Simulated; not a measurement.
# Polarisability and absorbance of two-dimensional VOF3 (model structure)

Aim: how much light one layer of VOF3 (model structure) absorbs, and at which energies. The cell was made here by substitution or stacking, whether or not such a phase is known.

Method: DFT, PBE+U, plane-wave PAW, default files, scalar-relativistic, independent-particle optical response without local fields.

### Step 1. The structure

The cell holds 5 atoms: 1 V, 3 F and 1 O. Cell: a = 3.951 Å, b = 5.432 Å, c = 31.129 Å, α = 90.0°, β = 90.0°, γ = 43.3°. All Ta replaced by V in a single layer of TaOF3. Vacuum lies along c. The height across the vacuum is the one that the program set for its solve, not the one typed.

### Step 2. Relaxation

Spectra hang on bond lengths, so the cell is first brought to its minimum.

This step: DFT, PBE+U, plane-wave PAW, default files, scalar-relativistic, relaxation.

input.yaml reads:

```yaml
crystal:
  lattice:
    - [3.95067273, 0.0, 0.0]
    - [3.95067273, 3.72754809, 0.0]
    - [0.0, 0.0, 19.80747082]
  atoms:
    - { symbol: V, position: [0.0, 0.0, 0.5], spin: 2.0 }
    - { symbol: F, position: [0.0, 0.0, 0.59249893] }
    - { symbol: F, position: [0.5, 0.0, 0.5] }
    - { symbol: F, position: [0.0, 0.0, 0.40750107] }
    - { symbol: O, position: [0.5, 0.5, 0.5] }
  periodic: [true, true, false]
magnetization:
  spin_polarized: true
kpoints:
  mp_grid: { grid: [10, 10, 1] }
scf:
  occupations: { method: fermi_dirac, width: 0.05 }
hamiltonian:
  xc: pbe
  pseudopotentials: { kind: paw }
  hubbard: [{ species: V, l: d, u_eff: 3.25 }]
output:
  forces: true
  stress: true
relax:
  f_tol: 0.02
  max_steps: 50
  cell: {}
```

Run with:

```console
> dft run input.yaml --threads 4 --pin off --max-ram 8192MiB --backend cpu --events-out ev --progress --plain --runs-dir out
```

Numbers of over 12 decimals in the logs are rounded to 6 here.

Log:

```text
Warning: crystal.periodic: the lattice vector that does not repeat stood 0.000° off the slab's normal, 19.807 Å along it as the deck builds it. The run solves the slab on a vector along the normal, 31.129 Å long, with every atom where it was (on the deck's vector they left 16.14 Å outside them, and the widest stretch free of ions among them is 1.83 Å). A fractional position that the run reports is one of the run's ce [...]
crystal.periodic: the lattice vector that does not repeat stood 0.000° off the slab's normal, 19.807 Å along it as the deck builds it. The run solves the slab on a vector along the normal, 31.129 Å long, with every atom where it was (on the deck's vector they left 16.14 Å outside them, and the widest stretch free of ions among them is 1.83 Å). A fractional position that the run reports is one of the run's cell, which [...]
V: projections on atomic orbitals take those of the free atom [Ne] 3s2 3p6 3d3 4s2, of charge +0.00 (hamiltonian.pseudopotentials.projection_atoms); the dataset's partial waves leave at most 5.8e-7 of an orbital's norm unspanned inside its sphere
F: projections on atomic orbitals take those of the free atom [He] 2s2 2p5, of charge +0.00 (hamiltonian.pseudopotentials.projection_atoms); the dataset's partial waves leave at most 1.6e-8 of an orbital's norm unspanned inside its sphere
O: projections on atomic orbitals take those of the free atom [He] 2s2 2p4, of charge +0.00 (hamiltonian.pseudopotentials.projection_atoms); the dataset's partial waves leave at most 1.9e-8 of an orbital's norm unspanned inside its sphere
Engine: dft, x86_64-unknown-linux-gnu
Pseudopotentials: kind: paw
Pseudopotential: V, paw, valence charge 13, recommended cutoff 420 eV (normal), V.paw
Pseudopotential: F, paw, valence charge 7, recommended cutoff 420 eV (normal), F.paw
Pseudopotential: O, paw, valence charge 6, recommended cutoff 420 eV (normal), O.paw
Functional definition: PBE
  parameter kappa = 0.804
  parameter beta = 0.066725
  exchange = pbe_x(kappa = kappa, mu = beta*pi^2/3)
  correlation = pbe_c(beta = beta)
Crystal: 5 atoms, lattice volume = 458.411 Å³
Basis set: ecut = 420 eV, 8933 PW (Γ), exchange–correlation on 54×80×432 points (8 copies of the dense FFT grid, shifted against one another)
Bands: 26, of which v1, the nominal top of the filled ones, is band 20 counted from 1 (19 counted from 0)
Symmetry: 8 space group operations
Space group: Pmmm (ITA 47), of the structure as read, at distance tolerance 7.7e-5 Å
Magnetic group: BNS 47.249 (UNI 347), of the structure as read, at distance tolerance 7.7e-5 Å
k-points: 36 of 100
Non-local potential: V, projectors of the file, l = 0: 3, l = 1: 2, l = 2: 3, l = 3: 1
Non-local potential: F, projectors of the file, l = 0: 2, l = 1: 2, l = 2: 1
Non-local potential: O, projectors of the file, l = 0: 2, l = 1: 2, l = 2: 1
PAW form: soft (Blöchl's): semilocal exchange-correlation on the pseudo side does not see the compensation charge
PAW one-centre angular grid: V, 590 points (default); XC on 64 Gauss nodes
PAW one-centre angular grid: F, 110 points (default); XC on 64 Gauss nodes
PAW one-centre angular grid: O, 110 points (default); XC on 64 Gauss nodes
Initial density: superposition of atomic densities (neutral atoms: chi_scale 0, normalization atom)
Starting moments: Σ|m| = 2 μB on 1 of 5 sites
Initial wavefunctions: pseudopotential atomic-orbital guess
Functional: x = pbe(κ = 0.804, μ = 0.219515), c = pbe(β = 0.066725)
SCF iter   1: F=—  HF=-5909.881104 eV  |F-HF|=—  |Δ(HF+E_count)|=         —  Δρ=5.94e-2 (↑5.94e-2 ↓3.41e-2)  dr2=3.72e1  dr2_m=2.22e0  M=0.000 μB ∫|m|=0.473 μB  β_m=0.30  ethr=3.10e-3  ⟨swp⟩=7.6  Hψ=9950  notcnv=0
preconditioner: auto → Resta (q_TF=auto, 1.817 Å⁻¹)  ε∞=1.4  [insulator: Δε(μ)=4.690 eV  Ē_g=14.809 eV  σ=0.050 eV  W_gap=1.00  n_scr=50 (ndim 8)  ℏωp=9.8 eV  f_vac=0.817  D(μ)=0.00/eV (n_scr^D=0)  ε∞_Penn≈1.4  vacuum switching on, ρ_ref=1.6e-2 e/Å³]
spin=Collinear: Resta preconditioning applied to the charge; magnetization (m = ρ↑ − ρ↓) channel mixes plain (no charge-response kernel on spin).
SCF iter   2: F=—  HF=-5905.243683 eV  |F-HF|=—  |Δ(HF+E_count)|=    4.64e0  Δρ=5.67e-2 (↑5.67e-2 ↓4.15e-2)  dr2=4.82e1  dr2_m=4.46e-1  M=1.352 μB ∫|m|=2.241 μB  β_m=1.00  ethr=3.10e-3  ⟨swp⟩=4.8  Hψ=5939  notcnv=0  defer=72
preconditioner: auto → none  [metal: Δε(μ)=0.022 eV  Ē_g=10.243 eV  σ=0.050 eV  W_gap=0.11  n_scr=50 (ndim 8)  ℏωp=9.8 eV  f_vac=0.821  D(μ)=9.83/eV (n_scr^D=62)]
SCF iter   3: F=—  HF=-5903.757142 eV  |F-HF|=—  |Δ(HF+E_count)|=    1.49e0  Δρ=3.41e-2 (↑3.41e-2 ↓1.36e-2)  dr2=8.47e0  dr2_m=1.23e0  M=0.000 μB ∫|m|=0.851 μB  β_m=0.30  ethr=3.10e-3  ⟨swp⟩=4.1  Hψ=5509  notcnv=0  defer=24
SCF iter   4: F=—  HF=-5902.889407 eV  |F-HF|=—  |Δ(HF+E_count)|=   8.68e-1  Δρ=1.65e-2 (↑1.65e-2 ↓8.17e-3)  dr2=1.23e0  dr2_m=4.59e-1  M=0.001 μB ∫|m|=1.042 μB  β_m=0.30  ethr=3.10e-3  ⟨swp⟩=3.1  Hψ=3879  notcnv=0  defer=72
SCF iter   5: F=—  HF=-5903.147696 eV  |F-HF|=—  |Δ(HF+E_count)|=   2.58e-1  Δρ=1.57e-2 (↑1.57e-2 ↓1.39e-2)  dr2=4.16e0  dr2_m=9.56e-2  M=0.097 μB ∫|m|=1.544 μB  β_m=1.00  ethr=3.08e-3  ⟨swp⟩=3.3  Hψ=3848  notcnv=0  defer=72
SCF iter   6: F=—  HF=-5902.858978 eV  |F-HF|=—  |Δ(HF+E_count)|=   2.89e-1  Δρ=3.73e-3 (↑3.73e-3 ↓3.08e-3)  dr2=5.76e-3  dr2_m=4.74e-2  M=0.001 μB ∫|m|=1.221 μB  β_m=0.30  ethr=3.08e-3  ⟨swp⟩=2.7  Hψ=3420  notcnv=0  defer=51
SCF iter   7: F=—  HF=-5902.891200 eV  |F-HF|=—  |Δ(HF+E_count)|=   3.22e-2  Δρ=2.93e-3 (↑2.52e-3 ↓2.93e-3)  dr2=1.75e-3  dr2_m=3.07e-2  M=0.001 μB ∫|m|=1.177 μB  β_m=0.30  ethr=1.44e-5  ⟨swp⟩=3.2  Hψ=4612  notcnv=0  defer=51
Mixer restart at iter 7: flushing history
spin-set hold released at iteration 7 (site moments contracting): the magnetisation degrees of freedom join the quasi-Newton model from the next iteration; the mixer history was flushed
SCF iter   8: F=—  HF=-5902.910897 eV  |F-HF|=—  |Δ(HF+E_count)|=   1.97e-2  Δρ=3.36e-3 (↑3.36e-3 ↓2.03e-3)  dr2=1.08e-2  dr2_m=3.01e-2  M=0.000 μB ∫|m|=1.091 μB  β_m=0.65  ethr=4.39e-6  ⟨swp⟩=2.3  Hψ=3185  notcnv=0  defer=51
SCF iter   9: F=—  HF=-5903.087351 eV  |F-HF|=—  |Δ(HF+E_count)|=         —  Δρ=8.05e-3 (↑7.72e-3 ↓8.05e-3)  dr2=5.00e-3  dr2_m=2.58e-1  M=0.000 μB ∫|m|=0.362 μB  β_m=1.00  ethr=4.39e-6  ⟨swp⟩=3.1  Hψ=4225  notcnv=0  defer=51
Mixer restart at iter 9: flushing history
[...]
SCF iter   9: F=—  HF=-5903.160268 eV  |F-HF|=—  |Δ(HF+E_count)|=   1.30e-2  Δρ=3.29e-3 (↑3.29e-3 ↓2.93e-3)  dr2=8.95e-4  dr2_m=3.86e-2  M=0.001 μB ∫|m|=0.645 μB  β_m=0.30  ethr=5.19e-7  ⟨swp⟩=3.0  Hψ=3701  notcnv=0  defer=70
Mixer restart at iter 9: flushing history
spin-set hold released at iteration 9 (site moments contracting): the magnetisation degrees of freedom join the quasi-Newton model from the next iteration; the mixer history was flushed
SCF iter  10: F=—  HF=-5903.169735 eV  |F-HF|=—  |Δ(HF+E_count)|=   9.47e-3  Δρ=2.78e-3 (↑2.45e-3 ↓2.78e-3)  dr2=7.24e-4  dr2_m=2.72e-2  M=0.001 μB ∫|m|=0.594 μB  β_m=0.57  ethr=5.19e-7  ⟨swp⟩=2.8  Hψ=3787  notcnv=0  defer=70
SCF iter  11: F=—  HF=-5903.245827 eV  |F-HF|=—  |Δ(HF+E_count)|=   7.61e-2  Δρ=6.74e-3 (↑6.74e-3 ↓2.78e-3)  dr2=4.47e-1  dr2_m=1.61e-2  M=0.000 μB ∫|m|=0.341 μB  β_m=0.13  ethr=5.19e-7  ⟨swp⟩=3.9  Hψ=5655  notcnv=0  defer=70  recentre
SCF iter  12: F=—  HF=-5903.183937 eV  |F-HF|=—  |Δ(HF+E_count)|=   6.19e-2  Δρ=1.96e-3 (↑1.96e-3 ↓1.96e-3)  dr2=6.84e-5  dr2_m=1.53e-2  M=0.000 μB ∫|m|=0.475 μB  β_m=0.20  ethr=5.19e-7  ⟨swp⟩=4.0  Hψ=6508  notcnv=0  defer=77
SCF iter  13: F=—  HF=-5903.199022 eV  |F-HF|=—  |Δ(HF+E_count)|=   1.51e-2  Δρ=1.41e-3 (↑1.33e-3 ↓1.41e-3)  dr2=7.69e-3  dr2_m=5.82e-3  M=0.000 μB ∫|m|=0.310 μB  β_m=0.38  ethr=1.71e-7  ⟨swp⟩=3.9  Hψ=4873  notcnv=0  defer=77
SCF iter  14: F=—  HF=-5903.204088 eV  |F-HF|=—  |Δ(HF+E_count)|=   5.07e-3  Δρ=1.07e-3 (↑6.97e-4 ↓1.07e-3)  dr2=2.19e-3  dr2_m=2.74e-3  M=0.000 μB ∫|m|=0.160 μB  β_m=0.56  ethr=1.71e-7  ⟨swp⟩=3.8  Hψ=4873  notcnv=0  defer=77
SCF iter  15: F=—  HF=-5903.207403 eV  |F-HF|=—  |Δ(HF+E_count)|=   3.31e-3  Δρ=4.91e-4 (↑4.91e-4 ↓2.84e-4)  dr2=1.32e-3  dr2_m=3.57e-4  M=0.000 μB ∫|m|=0.065 μB  β_m=0.61  ethr=1.71e-7  ⟨swp⟩=3.6  Hψ=4492  notcnv=0  defer=77
SCF iter  16: F=—  HF=-5903.207914 eV  |F-HF|=—  |Δ(HF+E_count)|=   5.12e-4  Δρ=3.05e-4 (↑2.19e-4 ↓3.05e-4)  dr2=6.93e-4  dr2_m=7.79e-5  M=0.000 μB ∫|m|=0.030 μB  β_m=0.50  ethr=1.71e-7  ⟨swp⟩=3.4  Hψ=4189  notcnv=0  defer=77
SCF iter  17: F=—  HF=-5903.207883 eV  |F-HF|=—  |Δ(HF+E_count)|=   3.11e-5  Δρ=1.30e-4 (↑6.41e-5 ↓1.30e-4)  dr2=3.45e-5  dr2_m=3.28e-5  M=0.000 μB ∫|m|=0.016 μB  β_m=0.72  ethr=1.71e-7  ⟨swp⟩=3.0  Hψ=4067  notcnv=0  defer=76
SCF iter  18: F=—  HF=-5903.207940 eV  |F-HF|=—  |Δ(HF+E_count)|=   5.63e-5  Δρ=5.60e-5 (↑5.60e-5 ↓4.42e-5)  dr2=1.23e-5  dr2_m=5.92e-6  M=0.000 μB ∫|m|=0.004 μB  β_m=0.66  ethr=8.61e-8  ⟨swp⟩=2.8  Hψ=3772  notcnv=0  defer=76
SCF iter  19: F=—  HF=-5903.207943 eV  |F-HF|=—  |Δ(HF+E_count)|=   2.99e-6  Δρ=4.29e-5 (↑2.60e-5 ↓4.29e-5)  dr2=1.51e-5  dr2_m=9.84e-7  M=0.000 μB ∫|m|=0.002 μB  β_m=0.57  ethr=3.07e-8  ⟨swp⟩=2.9  Hψ=3696  notcnv=0  defer=76
SCF iter  20: F=—  HF=-5903.207942 eV  |F-HF|=—  |Δ(HF+E_count)|=   1.12e-6  Δρ=8.90e-6 (↑8.90e-6 ↓7.71e-6)  dr2=4.55e-7  dr2_m=1.49e-7  M=0.000 μB ∫|m|=0.001 μB  β_m=0.78  ethr=3.07e-8  ⟨swp⟩=2.3  Hψ=2693  notcnv=0  defer=76
SCF iter  21: F=—  HF=-5903.207942 eV  |F-HF|=—  |Δ(HF+E_count)|=   2.85e-7  Δρ=5.60e-6 (↑5.60e-6 ↓4.32e-6)  dr2=3.85e-7  dr2_m=1.63e-8  M=0.000 μB ∫|m|=0.000 μB  β_m=0.72  ethr=1.14e-9  ⟨swp⟩=2.8  Hψ=3427  notcnv=0  defer=76
SCF iter  22: F=—  HF=-5903.207942 eV  |F-HF|=—  |Δ(HF+E_count)|=   2.14e-7  Δρ=1.06e-5 (↑8.44e-6 ↓1.06e-5)  dr2=1.53e-6  dr2_m=1.25e-8  M=0.000 μB ∫|m|=0.000 μB  β_m=0.48  ethr=9.61e-10  ⟨swp⟩=2.5  Hψ=3055  notcnv=0  defer=76  recentre
iter 23 did not close the SCF: its close was put off for a magnetic moment that had not settled (scf_convergence_deferred on its scf_iter line)
SCF iter  23: F=-5903.207942 eV  HF=-5903.207942 eV  |F-HF|=8.55e-11  |Δ(HF+E_count)|=   2.48e-7  Δρ=8.56e-7 (↑7.32e-7 ↓8.56e-7)  dr2=1.94e-9  dr2_m=1.70e-9  M=0.000 μB ∫|m|=0.000 μB  β_m=0.70  ethr=2.50e-10  ⟨swp⟩=2.4  Hψ=6014  notcnv=0
iter 24 did not close the SCF: its close was put off for a magnetic moment that had not settled (scf_convergence_deferred on its scf_iter line)
SCF iter  24: F=-5903.207942 eV  HF=-5903.207942 eV  |F-HF|=9.71e-10  |Δ(HF+E_count)|=   2.50e-9  Δρ=4.47e-7 (↑4.40e-7 ↓4.47e-7)  dr2=1.69e-9  dr2_m=4.25e-10  M=0.000 μB ∫|m|=0.000 μB  β_m=0.82  ethr=4.85e-12  ⟨swp⟩=1.7  Hψ=6211  notcnv=0
iter 25 did not close the SCF: its close was put off for a magnetic moment that had not settled (scf_convergence_deferred on its scf_iter line)
SCF iter  25: F=-5903.207942 eV  HF=-5903.207942 eV  |F-HF|=1.29e-9  |Δ(HF+E_count)|=  9.46e-10  Δρ=4.05e-7 (↑3.48e-7 ↓4.05e-7)  dr2=1.50e-9  dr2_m=7.58e-11  M=0.000 μB ∫|m|=0.000 μB  β_m=0.63  ethr=4.22e-12  ⟨swp⟩=1.6  Hψ=5366  notcnv=0
iter 26 did not close the SCF: its close was put off for a magnetic moment that had not settled (scf_convergence_deferred on its scf_iter line)
SCF iter  26: F=-5903.207942 eV  HF=-5903.207942 eV  |F-HF|=2.09e-10  |Δ(HF+E_count)|=  1.87e-10  Δρ=1.69e-7 (↑1.59e-7 ↓1.69e-7)  dr2=2.89e-10  dr2_m=4.25e-11  M=0.000 μB ∫|m|=0.000 μB  β_m=0.60  ethr=3.75e-12  ⟨swp⟩=1.8  Hψ=5476  notcnv=0
SCF iter  27: F=-5903.207942 eV  HF=-5903.207942 eV  |F-HF|=1.55e-10  |Δ(HF+E_count)|=  7.09e-11  Δρ=9.20e-8 (↑6.35e-8 ↓9.20e-8)  dr2=4.11e-11  dr2_m=1.27e-11  M=0.000 μB ∫|m|=0.000 μB  ethr=1.00e-12  ⟨swp⟩=1.5  Hψ=4746  notcnv=0
SCF 1 converged in 27 iterations: F = -5903.207942 eV  dr2 = 4.11e-11
SCF converged after 7 iterations
Magnetization: 0.0000 μB (20.0000 up, 20.0000 down)
Absolute magnetization: 0.0000 μB (∫|ρ↑−ρ↓|, with the PAW one-centre terms)
Spin contamination: 0.0000 ħ² per cell (⟨S²⟩ above its minimum at these occupations)
Per-site moments (μB) at R_I (Å): [(3.479888178052525e-6, 0.727669), (-3.3405682561628893e-7, 0.727669), (-2.0739257274951719e-7, 0.800818), (-3.34056825660595e-7, 0.727669), (-3.353055110979188e-6, 0.744122)]
Free energy (F): -5903.207942 eV
Harris-Foulkes:  -5903.207942 eV  (|F-HF|=6.18e-11)
Internal energy: -5903.207910 eV  (E = F + TS)
E sigma→0 (E₀):  -5903.207926 eV
Entropy (-TS):   -0.000031 eV (-0.006 meV/atom)
Fermi energy:    -9.022464 eV
--- Per-component energies (eV) ---
  E_band       = -971.652206
  E_kinetic    = 1123.057835
  E_local      = -71462.922648  (includes V_loc(G=0)·N_el)
  E_nonlocal   = 212.132565
  E_hartree    = 35068.191567
  E_xc         = -441.102294
  E_vxc        = -562.858526  (∫ρ·V_xc dr)
  E_hubbard    = 3.373757  (on-site DFT+U / exact-exchange correction)
  E_vhub       = 1.888159  (the Hubbard potential's part of the band-sum identity)
  E_paw        = -1864.511775  (= ΣΔE_a)
  E_vpaw       = -419.341578  (= ΣTr[D̂ρ^β])
  E_aug_tail   = 0.008902  (compensation charges beyond the density's cutoff)
  E_ewald      = 31458.564181
  E_smearing   = -0.000031  (= −TS)
  E_closure    = -0.000000  (closes the sum)
  Σ components = -5903.207942   (vs F -5903.207942, Δ=0.00e0)
--- Forces (eV/Å), atoms counted from 1 ---
  atom   1  V      0.00000000     0.00000000     0.00000000
  atom   2  F      0.00000000     0.00000000     0.00120742
  atom   3  F      0.00000000     0.00000000     0.00000000
  atom   4  F      0.00000000     0.00000000    -0.00120742
  atom   5  O      0.00000000     0.00000000     0.00000000
  max |Σ_I F_I| component: 2.02e-28 eV/Å
--- 2D stress c σ (N/m, compression-positive) ---
       -0.011006       0.000000       0.000000
        0.000000      -0.022344       0.000000
        0.000000       0.000000       0.000000
  P = ½ c Tr σ = -0.0167 N/m
--- Relaxed structure (6 steps of the walk, 6 accepted, 2 SCFs on fresh bases) ---
  F+E_penalty+E_count = -5903.20794176 eV   max|allowed force component| = 1.207e-3 eV/Å   (the final SCF, on the basis selected at the relaxed cell)
  cell:  # Å, volume = 436.0646 Å³
    - [3.882756, 0.0, 0.0]
    - [3.882756, 3.607864, 0.0]
    - [0.0, 0.0, 31.128679]
  atoms:
    - { symbol: V, position: [0, 0.0, 0.318155] }
    - { symbol: F, position: [0, 0.0, 0.374824] }
    - { symbol: F, position: [0.500000, 0.0, 0.318155] }
    - { symbol: F, position: [0, 0.0, 0.261485] }
    - { symbol: O, position: [0.500000, 0.5, 0.318155] }
```

Wall time 1.9 min (4 threads of Intel Xeon Platinum 8559C (Emerald Rapids), shared host); peak memory 1.5 GiB; 7.2 min of CPU time.

With the open boundary the program solves in a cell lengthened to 31.1 Å along the normal; volumes below are of that cell.

The steps of the relaxation:

```
step  energy less that of the first step (eV)  largest force component (eV/Å)  volume (Å³)
   1                                   0.0000                          1.6853       458.41
   2                                  -0.1981                          0.7396       446.29
   3                                  -0.2448                          0.1876       436.07
   4                                  -0.2460                          0.0153       436.63
   5                                  -0.2457                          0.0003       437.07
  6*                                  -0.2354                          0.0005       437.07
   7                                  -0.2363                          0.0013       436.06
  8*                                  -0.2357                          0.0012       436.06
  8*                                  -0.2357                          0.0012       436.06
```

Relaxation steps marked * repeat the geometry before them on a plane-wave basis chosen anew for their cell, so energy and pressure can jump there.

The run keeps the 8 symmetry operations that it works with, so distortions that break them were not tested.

```csv
cell as run,before,after,change
a (Å),3.951,3.883,-1.7 %
b (Å),5.432,5.300,-2.4 %
γ (°),43.34,42.90,-1.0 %
```

The atoms that moved most (Å, along periodic axes as changes of fractional coordinates times the final cell, across vacuum about the mean position):

```csv
atom,dx,dy,dz,length
F2,0.000,0.000,-0.068,0.068
F4,0.000,0.000,0.068,0.068
```

Final coordinates:

```xyz
5
Lattice="3.8828 0.0000 0.0000 3.8828 3.6079 0.0000 0.0000 0.0000 31.1287" Properties=species:S:1:pos:R:3
V     0.0000    0.0000    9.9037
F     0.0000    0.0000   11.6678
F     1.9414    0.0000    9.9037
F     0.0000    0.0000    8.1397
O     3.8828    1.8039    9.9037
```

The relaxation ends with a largest force component of 0.0012 eV/Å. The starting moments have collapsed: the run ends non-magnetic.

[end of part 1 of 2]

[Logs are printed without paths, hosts, clocks, repeated set-up lines and the standing remarks that a program may print on its own settings, such as how far it seeks lower states.]

[Hosts, paths, dates, database ids (printed as entryN), source tags and the programs' standing remarks are cut or masked in the printed files.]
